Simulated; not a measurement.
## Sb_N (+1) in a 72-atom cell of GaN (P6_3mc)

Wanted: the geometry of Sb_N at charge +1 in GaN (P6_3mc), and the states that it brings. We take a cell of 72 host atoms with 1 N taken out and 1 Sb put in.

Program: an electronic-structure code. Level of theory: plane-wave PAW DFT, r2SCAN; relaxation and single points of a defect supercell at fixed charge in a uniform background. Results are calculated unless marked as measured.

**1. Set-up**

The cell holds 72 atoms: 36 Ga, 35 N and 1 Sb. Cell: a = 9.550 Å, b = 9.550 Å, c = 10.368 Å, α = 90.0°, β = 90.0°, γ = 120.0°. It derives from GaN (space group P6_3mc). Nearest the centre at fractional (0.556, 0.444, 0.438): Sb35 at 0.00 Å, Ga26 at 1.95 Å, Ga58 at 1.95 Å, Ga34 at 1.95 Å, Ga33 at 1.95 Å, N28 at 3.18 Å, N32 at 3.18 Å, N60 at 3.18 Å. The cell carries charge +1.

Structure file:

```xyz
72
Lattice="9.5498 0.0000 0.0000 -4.7749 8.2704 0.0000 0.0000 0.0000 10.3677" Properties=species:S:1:pos:R:3 pbc="T T T"
Ga    1.5916    0.9189    2.5873
Ga    0.0000    1.8379    5.1792
N     1.5916    0.9189    4.5405
N     0.0000    1.8379    1.9486
Ga    1.5916    0.9189    7.7711
Ga    0.0000    1.8379   10.3630
N     1.5916    0.9189    9.7243
N     0.0000    1.8379    7.1324
Ga    0.0000    3.6757    2.5873
Ga   -1.5916    4.5947    5.1792
N     0.0000    3.6757    4.5405
N    -1.5916    4.5947    1.9486
Ga    0.0000    3.6757    7.7711
Ga   -1.5916    4.5947   10.3630
N     0.0000    3.6757    9.7243
N    -1.5916    4.5947    7.1324
Ga   -1.5916    6.4325    2.5873
Ga   -3.1833    7.3515    5.1792
N    -1.5916    6.4325    4.5405
N    -3.1833    7.3515    1.9486
Ga   -1.5916    6.4325    7.7711
Ga   -3.1833    7.3515   10.3630
N    -1.5916    6.4325    9.7243
N    -3.1833    7.3515    7.1324
Ga    4.7749    0.9189    2.5873
Ga    3.1833    1.8379    5.1792
N     4.7749    0.9189    4.5405
N     3.1833    1.8379    1.9486
Ga    4.7749    0.9189    7.7711
Ga    3.1833    1.8379   10.3630
N     4.7749    0.9189    9.7243
N     3.1833    1.8379    7.1324
Ga    3.1833    3.6757    2.5873
Ga    1.5916    4.5947    5.1792
Sb    3.1833    3.6757    4.5405
N     1.5916    4.5947    1.9486
Ga    3.1833    3.6757    7.7711
Ga    1.5916    4.5947   10.3630
N     3.1833    3.6757    9.7243
N     1.5916    4.5947    7.1324
Ga    1.5916    6.4325    2.5873
Ga    0.0000    7.3515    5.1792
N     1.5916    6.4325    4.5405
N     0.0000    7.3515    1.9486
Ga    1.5916    6.4325    7.7711
Ga    0.0000    7.3515   10.3630
N     1.5916    6.4325    9.7243
N     0.0000    7.3515    7.1324
Ga    7.9582    0.9189    2.5873
Ga    6.3665    1.8379    5.1792
N     7.9582    0.9189    4.5405
N     6.3665    1.8379    1.9486
Ga    7.9582    0.9189    7.7711
Ga    6.3665    1.8379   10.3630
N     7.9582    0.9189    9.7243
N     6.3665    1.8379    7.1324
Ga    6.3665    3.6757    2.5873
Ga    4.7749    4.5947    5.1792
N     6.3665    3.6757    4.5405
N     4.7749    4.5947    1.9486
Ga    6.3665    3.6757    7.7711
Ga    4.7749    4.5947   10.3630
N     6.3665    3.6757    9.7243
N     4.7749    4.5947    7.1324
Ga    4.7749    6.4325    2.5873
Ga    3.1833    7.3515    5.1792
N     4.7749    6.4325    4.5405
N     3.1833    7.3515    1.9486
Ga    4.7749    6.4325    7.7711
Ga    3.1833    7.3515   10.3630
N     4.7749    6.4325    9.7243
N     3.1833    7.3515    7.1324
```

Screening for the image-charge correction: ε∞ = (5.83, 5.83, 6.02), ε0 = (10.10, 10.10, 11.19), computed on the host (DFPT, PBEsol, on the r2SCAN cell), and a cell off the functional's own equilibrium shifts the ionic part.

The cell's shortest repeat is 9.5 Å.

The total moment is held at 1 μB.

**2. Relaxation, r2SCAN**

Each atom starts 0.05 Å or so off its site in a random direction: a symmetric start keeps its symmetry, and would miss off-centre moves and Jahn–Teller distortions. Forces are taken at one point at (¼, ¼, ¼). The cell holds 1 electron fewer than the neutral one, with a uniform background that keeps it neutral on the whole. The electron count is odd, so at least one spin is unpaired; this run locks the moment at 1 μB.

Input file qp1_M1.relax/input.yaml:

```yaml
crystal:
  lattice:
    - [9.54981763, 0.0, 0.0]
    - [-4.77490882, 8.27038467, 0.0]
    - [0.0, 0.0, 10.36766323]
  atoms:
    - { symbol: Ga, position: [0.22222222, 0.11111111, 0.24955312] }
    - { symbol: Ga, position: [0.11111111, 0.22222222, 0.49955312] }
    - { symbol: "N", position: [0.22222222, 0.11111111, 0.43794688] }
    - { symbol: "N", position: [0.11111111, 0.22222222, 0.18794688] }
    - { symbol: Ga, position: [0.22222222, 0.11111111, 0.74955312] }
    - { symbol: Ga, position: [0.11111111, 0.22222222, 0.99955312] }
    - { symbol: "N", position: [0.22222222, 0.11111111, 0.93794688] }
    - { symbol: "N", position: [0.11111111, 0.22222222, 0.68794688] }
    - { symbol: Ga, position: [0.22222222, 0.44444444, 0.24955312] }
    - { symbol: Ga, position: [0.11111111, 0.55555556, 0.49955312] }
    - { symbol: "N", position: [0.22222222, 0.44444444, 0.43794688] }
    - { symbol: "N", position: [0.11111111, 0.55555556, 0.18794688] }
    - { symbol: Ga, position: [0.22222222, 0.44444444, 0.74955312] }
    - { symbol: Ga, position: [0.11111111, 0.55555556, 0.99955312] }
    - { symbol: "N", position: [0.22222222, 0.44444444, 0.93794688] }
    - { symbol: "N", position: [0.11111111, 0.55555556, 0.68794688] }
    - { symbol: Ga, position: [0.22222222, 0.77777778, 0.24955312] }
    - { symbol: Ga, position: [0.11111111, 0.88888889, 0.49955312] }
    - { symbol: "N", position: [0.22222222, 0.77777778, 0.43794688] }
    - { symbol: "N", position: [0.11111111, 0.88888889, 0.18794688] }
    - { symbol: Ga, position: [0.22222222, 0.77777778, 0.74955312] }
    - { symbol: Ga, position: [0.11111111, 0.88888889, 0.99955312] }
    - { symbol: "N", position: [0.22222222, 0.77777778, 0.93794688] }
    - { symbol: "N", position: [0.11111111, 0.88888889, 0.68794688] }
    - { symbol: Ga, position: [0.55555556, 0.11111111, 0.24955312] }
    - { symbol: Ga, position: [0.44444444, 0.22222222, 0.49955312] }
    - { symbol: "N", position: [0.55555556, 0.11111111, 0.43794688] }
    - { symbol: "N", position: [0.44444444, 0.22222222, 0.18794688] }
    - { symbol: Ga, position: [0.55555556, 0.11111111, 0.74955312] }
    - { symbol: Ga, position: [0.44444444, 0.22222222, 0.99955312] }
    - { symbol: "N", position: [0.55555556, 0.11111111, 0.93794688] }
    - { symbol: "N", position: [0.44444444, 0.22222222, 0.68794688] }
    - { symbol: Ga, position: [0.55555556, 0.44444444, 0.24955312] }
    - { symbol: Ga, position: [0.44444444, 0.55555556, 0.49955312] }
    - { symbol: Sb, position: [0.55555556, 0.44444444, 0.43794688] }
    - { symbol: "N", position: [0.44444444, 0.55555556, 0.18794688] }
    - { symbol: Ga, position: [0.55555556, 0.44444444, 0.74955312] }
    - { symbol: Ga, position: [0.44444444, 0.55555556, 0.99955312] }
    - { symbol: "N", position: [0.55555556, 0.44444444, 0.93794688] }
    - { symbol: "N", position: [0.44444444, 0.55555556, 0.68794688] }
    - { symbol: Ga, position: [0.55555556, 0.77777778, 0.24955312] }
    - { symbol: Ga, position: [0.44444444, 0.88888889, 0.49955312] }
    - { symbol: "N", position: [0.55555556, 0.77777778, 0.43794688] }
    - { symbol: "N", position: [0.44444444, 0.88888889, 0.18794688] }
    - { symbol: Ga, position: [0.55555556, 0.77777778, 0.74955312] }
    - { symbol: Ga, position: [0.44444444, 0.88888889, 0.99955312] }
    - { symbol: "N", position: [0.55555556, 0.77777778, 0.93794688] }
    - { symbol: "N", position: [0.44444444, 0.88888889, 0.68794688] }
    - { symbol: Ga, position: [0.88888889, 0.11111111, 0.24955312] }
    - { symbol: Ga, position: [0.77777778, 0.22222222, 0.49955312] }
    - { symbol: "N", position: [0.88888889, 0.11111111, 0.43794688] }
    - { symbol: "N", position: [0.77777778, 0.22222222, 0.18794688] }
    - { symbol: Ga, position: [0.88888889, 0.11111111, 0.74955312] }
    - { symbol: Ga, position: [0.77777778, 0.22222222, 0.99955312] }
    - { symbol: "N", position: [0.88888889, 0.11111111, 0.93794688] }
    - { symbol: "N", position: [0.77777778, 0.22222222, 0.68794688] }
    - { symbol: Ga, position: [0.88888889, 0.44444444, 0.24955312] }
    - { symbol: Ga, position: [0.77777778, 0.55555556, 0.49955312] }
    - { symbol: "N", position: [0.88888889, 0.44444444, 0.43794688] }
    - { symbol: "N", position: [0.77777778, 0.55555556, 0.18794688] }
    - { symbol: Ga, position: [0.88888889, 0.44444444, 0.74955312] }
    - { symbol: Ga, position: [0.77777778, 0.55555556, 0.99955312] }
    - { symbol: "N", position: [0.88888889, 0.44444444, 0.93794688] }
    - { symbol: "N", position: [0.77777778, 0.55555556, 0.68794688] }
    - { symbol: Ga, position: [0.88888889, 0.77777778, 0.24955312] }
    - { symbol: Ga, position: [0.77777778, 0.88888889, 0.49955312] }
    - { symbol: "N", position: [0.88888889, 0.77777778, 0.43794688] }
    - { symbol: "N", position: [0.77777778, 0.88888889, 0.18794688] }
    - { symbol: Ga, position: [0.88888889, 0.77777778, 0.74955312] }
    - { symbol: Ga, position: [0.77777778, 0.88888889, 0.99955312] }
    - { symbol: "N", position: [0.88888889, 0.77777778, 0.93794688] }
    - { symbol: "N", position: [0.77777778, 0.88888889, 0.68794688] }
  host:
    repeats: [3, 3, 2]
    atoms:
      - { symbol: Ga, position: [0.66666667, 0.33333333, 0.49910624] }
      - { symbol: Ga, position: [0.33333333, 0.66666667, 0.99910624] }
      - { symbol: "N", position: [0.66666667, 0.33333333, 0.87589376] }
      - { symbol: "N", position: [0.33333333, 0.66666667, 0.37589376] }
total_charge: 1
basis:
  ecutwfc: 500
  xc_grid: 2
hamiltonian:
  xc: r2scan
  pseudopotentials: { kind: paw, paw: { folder: soft_1 } }
kpoints:
  mp_grid: { grid: [1, 1, 1], shift: [0.25, 0.25, 0.25] }
magnetization:
  spin_polarized: true
  initial_magnetization: 1
  spin_locking: { lock_magnetization: hard }
scf:
  occupations: { method: fixed }
  max_iter: 60
output:
  forces: true
  charged_corrections:
    epsilon: [5.83, 5.83, 6.02]
    static_epsilon: [10.1, 10.1, 11.19]
    defect_position: [0.555556, 0.444444, 0.437947]
relax:
  f_tol: 0.02
  max_steps: 80
  random_displacement: { amplitude: 0.05, seed: 1924 }
checkpoint:
  write: "../qp1_M1.relax.run"
  compress: false
  write_wavefunctions: true
  write_every: 100000
```

Run with:

```sh
$ dft run input.yaml --threads 4 --pin off --max-ram 15073MiB --backend cpu --events-out ev --progress --plain --runs-dir out
```

Numbers of over 12 decimals in the logs are rounded to 6 here.

Output:

```text
[... repeated set-up lines and file paths are left out, and long positions are rounded to six places ...]
Warning: This run holds its total moment fixed (magnetization.spin_locking.lock_magnetization: hard) and mixes its density by anderson or broyden (scf.mixing.algorithm, typed or taken by auto). [...]
Engine: dft, aarch64-unknown-linux-gnu
Pseudopotentials: kind: paw
Pseudopotential: Ga, paw, valence charge 13, recommended cutoff 500 eV (meta_gga), soft_1/Ga.paw
Pseudopotential: N, paw, valence charge 5, recommended cutoff 500 eV (meta_gga), soft_1/N.paw
Pseudopotential: Sb, paw, valence charge 15, recommended cutoff 500 eV (meta_gga), soft_1/Sb.paw
Functional definition: r2SCAN
  parameter k0 = 0.174
  parameter k1 = 0.065
  parameter a1 = 4.9479
  exchange = r2scan_x(k0 = k0, k1 = k1, a1 = a1)
  correlation = r2scan_c
Crystal: 72 atoms, lattice volume = 818.845 Å³
Basis set: ecut = 500 eV, 20899 PW (Γ), exchange–correlation on 144×144×160 points (8 copies of the dense FFT grid, shifted against one another)
Bands: 401, of which v1, the nominal top of the filled ones, is band 329 counted from 1 (328 counted from 0)
Symmetry: 1 space group operations
k-points: 1
Non-local potential: Ga, projectors of the file, l = 0: 2, l = 1: 2, l = 2: 3, l = 3: 1
Non-local potential: N, projectors of the file, l = 0: 2, l = 1: 2, l = 2: 1
Non-local potential: Sb, projectors of the file, l = 0: 2, l = 1: 2, l = 2: 2, l = 3: 1
PAW form: soft (Blöchl's): semilocal exchange-correlation on the pseudo side does not see the compensation charge
PAW frozen core: Ga, regenerated for the run's functional (the file was generated under x = pbe(κ = 0.804, μ = 0.219515), c = pbe(β = 0.066725))
PAW frozen core: N, regenerated for the run's functional (the file was generated under x = pbe(κ = 0.804, μ = 0.219515), c = pbe(β = 0.066725))
PAW frozen core: Sb, regenerated for the run's functional (the file was generated under x = pbe(κ = 0.804, μ = 0.219515), c = pbe(β = 0.066725))
PAW one-centre angular grid: Ga, 590 points (default); XC on 160 Gauss nodes
PAW one-centre angular grid: N, 302 points (default); XC on 160 Gauss nodes
PAW one-centre angular grid: Sb, 590 points (default); XC on 160 Gauss nodes
Initial density: superposition of atomic densities (chi_scale 0.1, normalization cell, long waves kept (reshape's long-wave potential 0.18 eV rms))
Starting moments: Σ|m| = 1 μB on 72 of 72 sites
Initial wavefunctions: pseudopotential atomic-orbital guess
Functional: x = r2scan, c = r2scan; τ floored in thin density (d = 2e-4 eV/Å³)
SCF iter   1: F=—  HF=-156474.520486 eV  |F-HF|=—  |Δ(HF+E_count)|=         —  Δρ=5.93e-2 (↑5.86e-2 ↓5.93e-2)  dr2=8.75e1  dr2_τ=2.45e0  dr2_m=4.25e-2  M=1.000 μB ∫|m|=1.040 μB  β_m=1.20  ethr=3.10e-3  ⟨swp⟩=5.0  Hψ=2762  notcnv=0  defer=138
preconditioner: auto → Resta (q_TF=auto, 2.630 Å⁻¹)  ε∞=4.3  [insulator: Δε(μ)=0.085 eV  Ē_g=18.313 eV  n_scr=236 (ndim 8)  ℏωp=33.3 eV  f_vac=0.000  ε∞_Penn≈4.3]
spin=Collinear: Resta preconditioning applied to the charge; magnetization (m = ρ↑ − ρ↓) channel mixes plain (no charge-response kernel on spin).
SCF iter   2: F=—  HF=-156459.990342 eV  |F-HF|=—  |Δ(HF+E_count)|=    1.45e1  Δρ=3.77e-2 (↑3.77e-2 ↓3.72e-2)  dr2=3.17e1  dr2_τ=1.26e-1  dr2_m=2.64e-3  M=1.000 μB ∫|m|=1.201 μB  β_m=1.20  ethr=3.10e-3  ⟨swp⟩=2.0  Hψ=1501  notcnv=0  defer=136  κ⁻¹=1.0e0(r=1)
SCF iter   3: F=—  HF=-156457.429211 eV  |F-HF|=—  |Δ(HF+E_count)|=    2.56e0  Δρ=1.71e-2 (↑1.67e-2 ↓1.71e-2)  dr2=5.49e0  dr2_τ=2.88e-2  dr2_m=1.85e-3  M=1.000 μB ∫|m|=1.270 μB  β_m=1.20  ethr=3.10e-3  ⟨swp⟩=2.0  Hψ=1298  notcnv=0  defer=135  κ⁻¹=7.6e-2(r=2)
SCF iter   4: F=—  HF=-156457.193401 eV  |F-HF|=—  |Δ(HF+E_count)|=   2.36e-1  Δρ=8.99e-3 (↑8.99e-3 ↓8.82e-3)  dr2=1.60e0  dr2_τ=1.42e-2  dr2_m=1.33e-3  M=1.000 μB ∫|m|=1.245 μB  β_m=1.20  ethr=8.36e-4  ⟨swp⟩=2.0  Hψ=887  notcnv=0  defer=137  κ⁻¹=1.4e-2(r=3)
SCF iter   5: F=—  HF=-156457.083919 eV  |F-HF|=—  |Δ(HF+E_count)|=   1.09e-1  Δρ=2.44e-3 (↑2.44e-3 ↓2.33e-3)  dr2=1.53e-1  dr2_τ=9.46e-4  dr2_m=6.29e-4  M=1.000 μB ∫|m|=1.226 μB  β_m=1.20  ethr=2.43e-4  ⟨swp⟩=2.5  Hψ=1106  notcnv=0  defer=140  κ⁻¹=6.6e-4(r=4)
SCF iter   6: F=—  HF=-156457.131600 eV  |F-HF|=—  |Δ(HF+E_count)|=   4.77e-2  Δρ=1.77e-3 (↑1.49e-3 ↓1.77e-3)  dr2=4.48e-2  dr2_τ=2.81e-4  dr2_m=8.35e-4  M=1.000 μB ∫|m|=1.221 μB  β_m=1.20  ethr=2.32e-5  ⟨swp⟩=3.5  Hψ=1115  notcnv=0  defer=141  κ⁻¹=2.9e-4(r=5)
SCF iter   7: F=—  HF=-156457.151317 eV  |F-HF|=—  |Δ(HF+E_count)|=   1.97e-2  Δρ=1.11e-3 (↑1.11e-3 ↓1.03e-3)  dr2=1.84e-2  dr2_τ=1.02e-4  dr2_m=1.14e-4  M=1.000 μB ∫|m|=1.222 μB  β_m=1.20  ethr=6.82e-6  ⟨swp⟩=2.0  Hψ=882  notcnv=0  defer=141  κ⁻¹=1.7e-4(r=6)
SCF iter   8: F=—  HF=-156457.158183 eV  |F-HF|=—  |Δ(HF+E_count)|=   6.87e-3  Δρ=4.64e-4 (↑4.10e-4 ↓4.64e-4)  dr2=2.95e-3  dr2_τ=2.73e-5  dr2_m=1.28e-4  M=1.000 μB ∫|m|=1.225 μB  β_m=1.20  ethr=2.80e-6  ⟨swp⟩=2.5  Hψ=1328  notcnv=0  defer=141  κ⁻¹=3.7e-5(r=7)
SCF iter   9: F=—  HF=-156457.158857 eV  |F-HF|=—  |Δ(HF+E_count)|=   6.74e-4  Δρ=1.33e-4 (↑1.16e-4 ↓1.33e-4)  dr2=4.16e-4  dr2_τ=2.89e-6  dr2_m=5.38e-6  M=1.000 μB ∫|m|=1.225 μB  β_m=1.20  ethr=4.48e-7  ⟨swp⟩=2.0  Hψ=1321  notcnv=0  defer=140  κ⁻¹=8.0e-6(r=8)
[...]
relax step   6: F+E_penalty+E_count = -156469.89689865 eV  Δ(F+E_penalty+E_count) = -4.073e-2 eV  max|allowed force component| = 6.970e-2 eV/Å  Δτ_max = 0.0375 Å  (12 SCF iters, accepted)
[...]
relax step   7: F+E_penalty+E_count = -156469.89757353 eV  Δ(F+E_penalty+E_count) = -6.749e-4 eV  max|allowed force component| = 1.626e-2 eV/Å  Δτ_max = 0.0077 Å  (8 SCF iters, accepted)
NSCF: frozen V_eff on 1 k-points
the band table was solved once a step of the walk had ended and its energy, with any forces and stress, was formed, with the checks that follow a solve (3037 applications of the Hamiltonian). They found nothing against the state; [...]
iter 1 solved again at ethr=2.78e-12 eV; its pass at ethr=3.10e-3 eV (dr2=1.83e-8 eV) is discarded
SCF iter   1: F=—  HF=-156469.897573 eV  |F-HF|=—  |Δ(HF+E_count)|=         —  Δρ=8.73e-7 (↑8.73e-7 ↓8.29e-7)  dr2=1.83e-8  dr2_τ=8.58e-11  dr2_m=1.66e-10  M=1.000 μB ∫|m|=1.168 μB  β_m=1.20  ethr=2.78e-12  ⟨swp⟩=2.0  Hψ=2812  notcnv=0
SCF iter   2: F=-156469.897574 eV  HF=-156469.897574 eV  |F-HF|=2.86e-8  |Δ(HF+E_count)|=   2.92e-8  Δρ=6.63e-7 (↑6.46e-7 ↓6.63e-7)  dr2=1.04e-8  dr2_τ=4.46e-11  dr2_m=2.34e-11  M=1.000 μB ∫|m|=1.168 μB  ethr=2.78e-12  ⟨swp⟩=3.0  Hψ=1859  notcnv=0
SCF 8 converged in 2 iterations: F = -156469.897574 eV  dr2 = 1.04e-8
NSCF: frozen V_eff on 1 k-points
the band table was solved once a step of the walk had ended and its energy, with any forces and stress, was formed, with the checks that follow a solve (2260 applications of the Hamiltonian). They found nothing against the state; [...]
SCF converged after 2 iterations
Stability not checked: this state was not tested for a lower state beside it, because the mixer in use, unlike msr1, does not test its closes by its own steps (another_mixer; see scf.mixing.algorithm and scf.lower_state_search)
Magnetization: 1.0000 μB (329.0000 up, 328.0000 down)
Absolute magnetization: 1.1695 μB (∫|ρ↑−ρ↓|, with the PAW one-centre terms)
Spin contamination: 0.0047 ħ² per cell (⟨S²⟩ above its minimum at these occupations)
Per-site moments (μB) at R_I (Å): [(4.7827151496826614e-5, 0.800250), (-0.000365541, 0.800082), (0.00185468, 0.780792), [... 69 left out ...]
Free energy (F): -156469.897574 eV
Harris-Foulkes:  -156469.897574 eV  (|F-HF|=2.86e-8)
Internal energy: -156469.897574 eV  (E = F + TS)
E sigma→0 (E₀):  -156469.897574 eV
Fermi energy:    10.302364 (↑ 10.203826, ↓ 10.302364) eV
--- Per-component energies (eV) ---
  E_band       = -493.463844
  E_kinetic    = 8709.448413
  E_local      = -51707.046776  (includes V_loc(G=0)·N_el)
  E_nonlocal   = -1553.165310
  E_hartree    = 32728.865873
  E_xc         = -4206.456854
  E_vxc        = -5057.712973  (∫ρ·V_xc dr)
  E_paw        = -81524.582122  (= ΣΔE_a)
  E_vpaw       = -16618.174249  (= ΣTr[D̂ρ^β])
  E_aug_tail   = 0.001005  (compensation charges beyond the density's cutoff)
  E_vtau       = 275.453528  (kinetic-family band-sum trace: ∫τ·v_τ [+ j·A + Jᵃ·Aᵃ] dr)
  E_ewald      = -58892.922739
  E_core_change = -24.039063  (= ΣΔE_core)
  E_smearing   = -0.000000  (= −TS)
  E_closure    = 0.000000  (closes the sum)
  E_deformation_potential = 18.513297  (in the stress; not in F)
  Σ components = -156469.897574   (vs F -156469.897574, Δ=0.00e0)
--- Forces (eV/Å), atoms counted from 1 ---
  atom   1  Ga    -0.00377063     0.00074246     0.00217942
  atom   2  Ga    -0.00334950     0.00101773    -0.00053928
  [... 23 atoms left out ...]
  atom  26  Ga    -0.00358536     0.01071885     0.00340952
  [... 1 atom left out ...]
  atom  28  N     -0.00024278    -0.00416164    -0.00393035
  [... 3 atoms left out ...]
  atom  32  N     -0.00058112     0.00379177    -0.00097367
  atom  33  Ga    -0.00169284    -0.00221920    -0.00030202
  atom  34  Ga    -0.00050177    -0.00175601     0.00975116
  atom  35  Sb     0.00676834    -0.00354128     0.01346615
  atom  36  N     -0.00248127     0.00067237     0.00092451
  [... 21 atoms left out ...]
  atom  58  Ga    -0.01627616    -0.00592004     0.00661604
  [... 1 atom left out ...]
  atom  60  N      0.00402226     0.00178754    -0.00619932
  [... 3 atoms left out ...]
  atom  64  N     -0.00236204    -0.00077880    -0.00229354
  [... 8 atoms left out ...]
  max |Σ_I F_I| component: 6.20e-3 eV/Å
--- Charged-cell corrections in eV (Makov–Payne, q = +1.000 e, ε = [10.100, 10.100, 11.190]) ---
  F (periodic)     = -156469.897574  (uncorrected; the corrections below are reported, never added to it)
  E_corr1          = +0.209877  (monopole, q²α_M/2ε̄L, of the cell on which ε is isotropic)
  F Makov-Payne    = -156469.687697  (F + E_corr1; no measured alignment; for a localised charge, not one spread in a band: unchecked)
  no potential alignment in this run, which stands beside a crystal: run the host's input off dft write-host-input, and read the two finished runs by dft place-levels (neither reads a slab, a wire or a sheet, whose cell leaves a vacuum)
--- Band table (eV) ---
  k-point 0 ↑: bands = ["-18.0988", "-18.0281", "-18.0042", "-17.8538", [... 393 left out ...] "19.0853", "19.1359", "19.2345", "19.3080"]
  k-point 0 ↓: bands = ["-17.9954", "-17.9483", "-17.9247", "-17.8392", [... 393 left out ...] "19.1071", "19.1626", "19.2522", "19.3323"]
--- Relaxed structure (7 steps of the walk, 6 accepted, 0 SCFs on fresh bases) ---
  F+E_penalty+E_count = -156469.89757353 eV   max|allowed force component| = 1.626e-2 eV/Å
  atoms:
    - { symbol: Ga, position: [0.223007, 0.110468, 0.247760] }
    - { symbol: Ga, position: [0.108992, 0.220505, 0.499609] }
    [... 23 atoms left out ...]
    - { symbol: Ga, position: [0.417875, 0.179877, 0.516662] }
    [... 1 atom left out ...]
    - { symbol: N, position: [0.439063, 0.211967, 0.174054] }
    [... 3 atoms left out ...]
    - { symbol: N, position: [0.439769, 0.213471, 0.699175] }
    - { symbol: Ga, position: [0.555905, 0.443363, 0.196152] }
    - { symbol: Ga, position: [0.419479, 0.579897, 0.519573] }
    - { symbol: Sb, position: [0.554379, 0.444734, 0.426589] }
    - { symbol: N, position: [0.440032, 0.559369, 0.174792] }
    [... 21 atoms left out ...]
    - { symbol: Ga, position: [0.819364, 0.581398, 0.516571] }
    [... 1 atom left out ...]
    - { symbol: N, position: [0.787268, 0.560120, 0.174055] }
    [... 3 atoms left out ...]
    - { symbol: N, position: [0.785713, 0.559502, 0.699111] }
    [... 8 atoms left out ...]
```

It took 10 min on 4 threads of Arm Neoverse V1, shared host; peak memory 5.1 GiB.

(Continued in part 2 of 2.)

[Logs are printed without paths, hosts, clocks, repeated set-up lines and the standing remarks that a program may print on its own settings, such as how far it seeks lower states.]

[Hosts, paths, dates, database ids (printed as entryN), source tags and the programs' standing remarks are cut or masked in the printed files.]

[A defect's name tells the site on which it was built; relaxed atoms can leave that site.]

[For some hosts the program warned that the k-mesh of the response run may be too coarse for force constants and the static dielectric constant; such warnings are not shown here.]
